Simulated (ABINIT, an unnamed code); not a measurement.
# KZnF3 (Pm-3m): one GW calculation in two programs, part 2 of 3

Aim: repeat a many-body step on KZnF3 (Pm-3m) in a second program.

ABINIT 10.8.3.22 (patched build) and the unnamed code; LDA and many-body steps on it, plane waves. Known limits of the many-body steps: not at the basis limit; d shell near the gap, gap tends to lie low; coarse k mesh.

So far. Step 3 (Screening, 2×2×2 mesh, 69 bands, screening to 114.3 eV): Local fields lower ε∞ by 5 %. On a Γ-centred mesh this coarse the value itself is usually too large, while a short band sum pulls it down. Step 4 (ABINIT, norm-conserving, Godby-Needs plasmon pole): The gap on the mesh goes from 3.74 eV to 7.88 eV, a correction of +4.15 eV.

### Step 6. ABINIT, norm-conserving, contour deformation

This step: G0W0 on LDA, plane waves, norm-conserving pseudopotentials.

Input file run.abi:

```
acell 3*1.0 Angstrom
rprim 
  4.050000000000 0.000000000000 0.000000000000
  0.000000000000 4.050000000000 0.000000000000
  0.000000000000 0.000000000000 4.050000000000
ntypat 3
znucl 19 30 9
natom 5
typat 1 2 3 3 3
xred 
  0.000000000000 0.000000000000 0.000000000000
  0.500000000000 0.500000000000 0.500000000000
  0.500000000000 0.500000000000 0.000000000000
  0.000000000000 0.500000000000 0.500000000000
  0.500000000000 0.000000000000 0.500000000000
pp_dirpath "pseudos"
pseudos "K.upf, Zn.upf, F.upf"
ecut 36
ngkpt 2 2 2
nshiftk 1
shiftk 0 0 0
kptopt 1
chksymbreak 0
istwfk *1
occopt 1
irdwfk 1
optdriver 4
nband 69
gwcalctyp 2
ecutsigx 36
symsigma 1
nkptgw 2
kptgw 
  0.5000000000 0.5000000000 0.5000000000
  0.0000000000 0.0000000000 0.0000000000
bdgw 
  24 28
  23 28
ecuteps 4.2
irdscr 1
indata_prefix "in"
outdata_prefix "out"
tmpdata_prefix "tmp"
```

The run is started by

```console
$ abinit run.abi > log
```

The log of the run:

```text
.Version 10.8.3.22 of ABINIT. v10.8.2 released Aug 2026.

 Symmetries : space group Pm -3 m (#221); Bravais cP (primitive cubic)
[... echo of the input left out ...]
== DATASET  1 ==================================================================
-   mpi_nproc: 1, omp_nthreads: -1 (-1 if OMP is not activated)

--- !DatasetInfo
iteration_state: {dtset: 1, }
dimensions: {natom: 5, nkpt: 4, mband: 69, nsppol: 1, nspinor: 1, nspden: 1, mpw: 4680, }
cutoff_energies: {ecut:  36.0, pawecutdg:  -1.0, }
electrons: {nelect:   5.00000000E+01, charge:   0.00000000E+00, occopt:   1.00000000E+00, tsmear:   1.00000000E-02, }

 SIGMA: Calculation of the GW corrections

 Based on a program developped by R.W. Godby, V. Olevano, G. Onida, and L. Reining.
 Incorporated in ABINIT by V. Olevano, G.-M. Rignanese, and M. Torrent.
.Using double precision arithmetic ; gwpc =  8

[... cell and pseudopotentials left out ...]
--------------------------------------------------------------------------------

 ==== K-mesh for the wavefunctions ====
 Number of points in the irreducible wedge :     4
[... list of points left out ...]
 Together with 48 symmetry operations and time-reversal symmetry
 yields     8 points in the full Brillouin Zone.

 ==== Q-mesh for screening function ====
 Number of points in the irreducible wedge :     4
[... list of points left out ...]
 Together with 48 symmetry operations and time-reversal symmetry
 yields     8 points in the full Brillouin Zone.

 vcoul_init : cutoff-mode = AUXILIARY_FUNCTION
 q-points for optical limit:   1
     1)      0.000010    0.000020    0.000030
 setmesh: FFT mesh size selected  =    45x   45x   45
          total number of points  =        91125

 Number of electrons calculated from density =   50.0000; Expected =   50.0000
[...]
number of omega for Sigma on real axis              0
 max omega for Sigma on real axis  [eV]           0.00
 zcut for avoiding poles [eV]                     0.10

 EPSILON^-1 parameters (SCR file):
 dimension of the eps^-1 matrix on file            179
 dimension of the eps^-1 matrix used               179
 number of plane-waves for wavefunctions          4625
 number of bands                                    69
 number of q-points in IBZ                           4
 number of frequencies                              24
 number of real frequencies                         16
 number of imag frequencies                          8

 matrix elements of self-energy operator (all in [eV])

 Perturbative Calculation

--- !SelfEnergy_ee
iteration_state: {dtset: 1, }
kpoint     : [   0.500,    0.500,    0.500, ]
spin       : 1
KS_gap     :    8.371
QP_gap     :   12.816
Delta_QP_KS:    4.445
data: !SigmaeeData |
     Band     E0 <VxcDFT>   SigX SigC(E0)      Z dSigC/dE  Sig(E)    E-E0       E
       24   1.578 -28.882 -36.326   5.266   0.800  -0.250 -30.623  -1.742  -0.164
       24   0.000   0.000   0.000   0.000   0.000   0.000   0.000   0.000   0.000
       25   1.578 -28.882 -36.326   5.266   0.800  -0.250 -30.623  -1.742  -0.164
[...]
--- !SelfEnergy_ee
iteration_state: {dtset: 1, }
kpoint     : [   0.000,    0.000,    0.000, ]
spin       : 1
KS_gap     :    5.433
QP_gap     :    9.349
Delta_QP_KS:    3.916
data: !SigmaeeData |
     Band     E0 <VxcDFT>   SigX SigC(E0)      Z dSigC/dE  Sig(E)    E-E0       E
[...]
28  10.205 -10.303  -4.442  -2.805   0.876  -0.141  -7.626   2.676  12.882
       28   0.000   0.000   0.000   0.000   0.000   0.000   0.000   0.000   0.000

== END DATASET(S) ==============================================================
================================================================================

 -outvars: echo values of variables after computation  --------
           etotal      0.0000000000E+00
            nband          69
             nkpt           4
          spgroup         221
 [... the other variables as echoed above ...]

 Calculation completed.
```

Numbers from this step:

* G0W0 gap on the points computed: 7.835 eV
* starting gap on the mesh: 3.736 eV
* k of the valence top: 0.5, 0.5, 0.5
* k of the conduction bottom: 0, 0, 0
* Z at the valence top: 0.8
* Z at the conduction bottom: 0.861
* least direct G0W0 gap on the computed points: 9.349 eV

Against G0W0 in ABINIT (2×2×2 mesh, 69 bands, screening to 114.3 eV, Godby-Needs plasmon pole), the gap moves by −0.048 eV.

### Step 7. The unnamed code, norm-conserving, Godby-Needs plasmon pole

This step: unnamed code; G0W0 on LDA, plane waves, norm-conserving pseudopotentials.

G0W0 replaces the xc potential by the self-energy, built once from these orbitals. Only a window of levels is corrected, while the sums run over the empty bands that the input names.

Input file input.yaml:

```yaml
crystal:
  lattice:
    - [4.05, 0.0, 0.0]
    - [0.0, 4.05, 0.0]
    - [0.0, 0.0, 4.05]
  atoms:
    - { symbol: K, position: [0.0, 0.0, 0.0] }
    - { symbol: Zn, position: [0.5, 0.5, 0.5] }
    - { symbol: F, position: [0.5, 0.5, 0.0] }
    - { symbol: F, position: [0.0, 0.5, 0.5] }
    - { symbol: F, position: [0.5, 0.0, 0.5] }
kpoints:
  mp_grid: { grid: [2, 2, 2] }
hamiltonian:
  xc: lda
  pseudopotentials: { kind: nc, accuracy: standard }
scf:
  occupations: { method: fixed }
gw:
  n_empty_bands: 44
  ecut_chi: 114.29
  qp_bands: [v2, c2]
  qp_kpoints: [[0.5, 0.5, 0.5], [0.0, 0.0, 0.0]]
  screening: { model: godby_needs }
  pair_densities: pseudo
  plasmon_pole_fit_frequency: 32.2151
basis:
  ecutwfc: 979.61
```

The run is started by

```console
$ dft run input.yaml --threads 1 --pin off --max-ram 1382MiB --backend cpu --events-out ev --progress --plain --runs-dir out
```

The log of the run:

```text
Warning: basis.ecutwfc = 979.61 eV is below the records' recommended 1142.878222 eV, and the density's cutoff is lower with it unless basis.ecutrho_ratio is high enough to keep the records' density cutoff: compare with a run at a higher cutoff
Engine: dft, aarch64-unknown-linux-gnu
Pseudopotentials: kind: nc
Pseudopotential: K, nc, valence charge 9, recommended cutoff 979.609905 eV (normal), K.nc.paw (PseudoDojo's, or run here from an input of PseudoDojo's; its table is named by hamiltonian.pseudopotentials.accuracy)
Pseudopotential: Zn, nc, valence charge 20, recommended cutoff 1142.878222 eV (normal), Zn.nc.paw (PseudoDojo's, or run here from an input of PseudoDojo's; its table is named by hamiltonian.pseudopotentials.accuracy)
Pseudopotential: F, nc, valence charge 7, recommended cutoff 1142.878222 eV (normal), F.nc.paw (PseudoDojo's, or run here from an input of PseudoDojo's; its table is named by hamiltonian.pseudopotentials.accuracy)
Functional definition: SPW92
  exchange = slater_x
  correlation = pw_c
Crystal: 5 atoms, lattice volume = 66.430 Å³
Basis set: ecut = 979.61 eV, 4625 PW (Γ)
Bands: 30, of which v1, the nominal top of the filled ones, is band 25 counted from 1 (24 counted from 0)
Symmetry: 48 space group operations
Space group: Pm-3m (ITA 221), of the structure as read, at distance tolerance 4.1e-5 Å
k-points: 4 of 8
Non-local potential: K, projectors of the file, l = 0: 2, l = 1: 2, l = 2: 2
Non-local potential: Zn, projectors of the file, l = 0: 2, l = 1: 2, l = 2: 2
Non-local potential: F, projectors of the file, l = 0: 2, l = 1: 2, l = 2: 1
Initial density: superposition of atomic densities (chi_scale 0.1, normalization cell, long waves kept (reshape's long-wave potential 0.00 eV rms))
Initial wavefunctions: pseudopotential atomic-orbital guess
Functional: x = slater, c = lda
SCF iter   1: F=—  HF=-8522.549116 eV  |F-HF|=—  |Δ(HF+E_count)|=         —  Δρ=2.58e-1  dr2=3.12e1  ethr=3.10e-3  ⟨swp⟩=8.0  Hψ=520  notcnv=0  defer=11
preconditioner: auto → Resta (q_TF=auto, 2.602 Å⁻¹)  ε∞=4.1  [insulator: Δε(μ)=1.229 eV  Ē_g=16.384 eV  n_scr=18 (ndim 8)  ℏωp=28.8 eV  f_vac=0.030  ε∞_Penn≈4.1]
SCF iter   2: F=—  HF=-8512.383285 eV  |F-HF|=—  |Δ(HF+E_count)|=    1.02e1  Δρ=6.24e-2  dr2=1.75e0  ethr=3.10e-3  ⟨swp⟩=5.0  Hψ=316  notcnv=0  defer=6
SCF iter   3: F=—  HF=-8511.706833 eV  |F-HF|=—  |Δ(HF+E_count)|=   6.76e-1  Δρ=2.61e-2  dr2=3.64e-1  ethr=3.10e-3  ⟨swp⟩=3.2  Hψ=227  notcnv=0  defer=8
SCF iter   4: F=—  HF=-8511.529338 eV  |F-HF|=—  |Δ(HF+E_count)|=   1.77e-1  Δρ=7.40e-3  dr2=3.62e-2  ethr=7.29e-4  ⟨swp⟩=3.8  Hψ=245  notcnv=0  defer=8
SCF iter   5: F=—  HF=-8511.516318 eV  |F-HF|=—  |Δ(HF+E_count)|=   1.30e-2  Δρ=2.15e-3  dr2=2.16e-3  ethr=7.24e-5  ⟨swp⟩=4.2  Hψ=220  notcnv=0  defer=9
SCF iter   6: F=—  HF=-8511.516192 eV  |F-HF|=—  |Δ(HF+E_count)|=   1.26e-4  Δρ=3.76e-4  dr2=5.03e-5  ethr=4.32e-6  ⟨swp⟩=3.8  Hψ=222  notcnv=0  defer=10
SCF iter   7: F=—  HF=-8511.516186 eV  |F-HF|=—  |Δ(HF+E_count)|=   6.00e-6  Δρ=8.02e-5  dr2=2.96e-6  ethr=1.01e-7  ⟨swp⟩=2.5  Hψ=208  notcnv=0  defer=8
SCF iter   8: F=-8511.516185 eV  HF=-8511.516185 eV  |F-HF|=2.43e-8  |Δ(HF+E_count)|=   8.90e-7  Δρ=1.15e-5  dr2=6.77e-8  ethr=2.00e-10  ⟨swp⟩=13.5  Hψ=712  notcnv=0
SCF 1 converged in 8 iterations: F = -8511.516185 eV  dr2 = 6.77e-8
NSCF: frozen V_eff on 4 k-points
G₀W₀ screening: q 1/4
[... further progress lines ...]
SCF converged after 8 iterations
Free energy (F): -8511.516185 eV
Harris-Foulkes:  -8511.516185 eV  (|F-HF|=2.43e-8)
Internal energy: -8511.516185 eV  (E = F + TS)
E sigma→0 (E₀):  -8511.516185 eV
Fermi energy:    4.600337 eV
--- Per-component energies (eV) ---
  E_band       = -789.180529
  E_kinetic    = 4119.058849
  E_local      = -8808.995727  (includes V_loc(G=0)·N_el)
  E_nonlocal   = -1420.789752
  E_hartree    = 3334.668068
  E_xc         = -1215.466912
  E_vxc        = -1347.799580  (∫ρ·V_xc dr)
  E_ewald      = -4519.990711
  E_smearing   = -0.000000  (= −TS)
  E_closure    = 0.000000  (closes the sum)
  Σ components = -8511.516185   (vs F -8511.516185, Δ=0.00e0)
--- Band table (eV) ---
  k-point 0: bands = [... 21 lower, 2.7106, 2.9134, 2.9134, 2.9134, 8.3374, 13.2272, 13.2272, 13.7999, ... 1 higher]
  k-point 1: bands = [... 21 lower, 2.7350, 2.9630, 3.0036, 3.0036, 11.1202, 12.7840, 14.2058, 15.6684, ... 1 higher]
  k-point 2: bands = [... 21 lower, 2.8990, 2.8990, 3.2821, 4.5981, 12.5956, 14.6330, 14.6330, 14.6506, ... 1 higher]
  k-point 3: bands = [... 21 lower, 3.3004, 3.3004, 4.6003, 4.6003, 12.9716, 12.9716, 12.9716, 14.7380, ... 1 higher]
--- G₀W₀: ω_p = 32.2151 eV, 8 q-points, 44 empty bands' worth ---
  eigenvalues of the whole cell's RPA ε∞ on this k-mesh (on a slab, of 1 + 4πα/V) = 2.4017, 2.4017, 2.4017; static W/v taken at q = 0 is 0.416367
  GN-PPA: 60036/252905 pairs with Re ω̃² < 0 across q-mesh
  bands read: the sum over 69 bands ends inside a degenerate multiplet in 1 slot, whose members it reads at an even weight; the widest, k=1: bands 69 to 70 (counted from 1) at 1/2 each
    ik  band        ε_KS         Σx   Σc(E_QP)       V_xc       Z   E_QP_lin       E_QP  E_QP is
     0    24      2.9134   -30.2579     6.0928   -22.2981  0.8285     0.9640     1.0464  root
     0    25      2.9134   -30.2579     6.0928   -22.2981  0.8285     0.9640     1.0464  root
     0    26      8.3374    -8.3437    -3.3585   -13.9203  0.8691    10.5747    10.5554  root
     0    27     13.2272    -4.4446    -3.3243   -10.3052  0.8852    15.7922    15.7635  root
     3    24      4.6003   -36.8940     5.9585   -28.8573  0.8073     2.5227     2.5223  root
     3    25      4.6003   -36.8940     5.9585   -28.8573  0.8073     2.5227     2.5223  root
     3    26     12.9716    -5.8029    -3.4863   -11.8471  0.8778    15.5595    15.5296  root
     3    27     12.9716    -5.8029    -3.4863   -11.8471  0.8778    15.5595    15.5296  root
```

Elapsed: 7.4 s, on 1 thread; peak memory 0.29 GiB.

Reading the cycles: dr2 is the Hartree energy of the density residual (eV), the measure of convergence; HF is the Harris–Foulkes estimate of the energy, which meets the free energy F at convergence.

Numbers from this step:

- G0W0 gap on the points computed: 8.033 eV
- starting gap on the mesh: 3.737 eV
- Z at the valence top: 0.8073
- Z at the conduction bottom: 0.8691
- k of the valence top: -0.5, -0.5, -0.5
- k of the conduction bottom: 0, 0, 0
- gap by the linearised equation: 8.052 eV

Against G0W0 in ABINIT (2×2×2 mesh, 69 bands, screening to 114.3 eV, Godby-Needs plasmon pole), the gap moves by +0.150 eV.

(Continued in part 3 of 3.)

[Paths, hosts, dates, memory and timing lines, banners, echoed tables and standing remarks are left out of the program output.]

[Logs are printed without paths, hosts, clocks, repeated set-up lines and the standing remarks that a program may print on its own settings, such as how far it seeks lower states.]

[Runs of the session that timed out or met a known fault of the program may be left out.]

[Hosts, paths, dates, database ids (printed as entryN), source tags and the programs' standing remarks are cut or masked in the printed files.]

[G0W0 gaps are taken among the corrected bands and points alone; a level outside them can change the order at an edge.]

[Where the unnamed code stands beside ABINIT at settings called matched, ABINIT's density can come from a denser mesh and the files from another edition; pairs whose starting gaps differed by over 0.03 eV were left out, so agreement reads better than it is.]
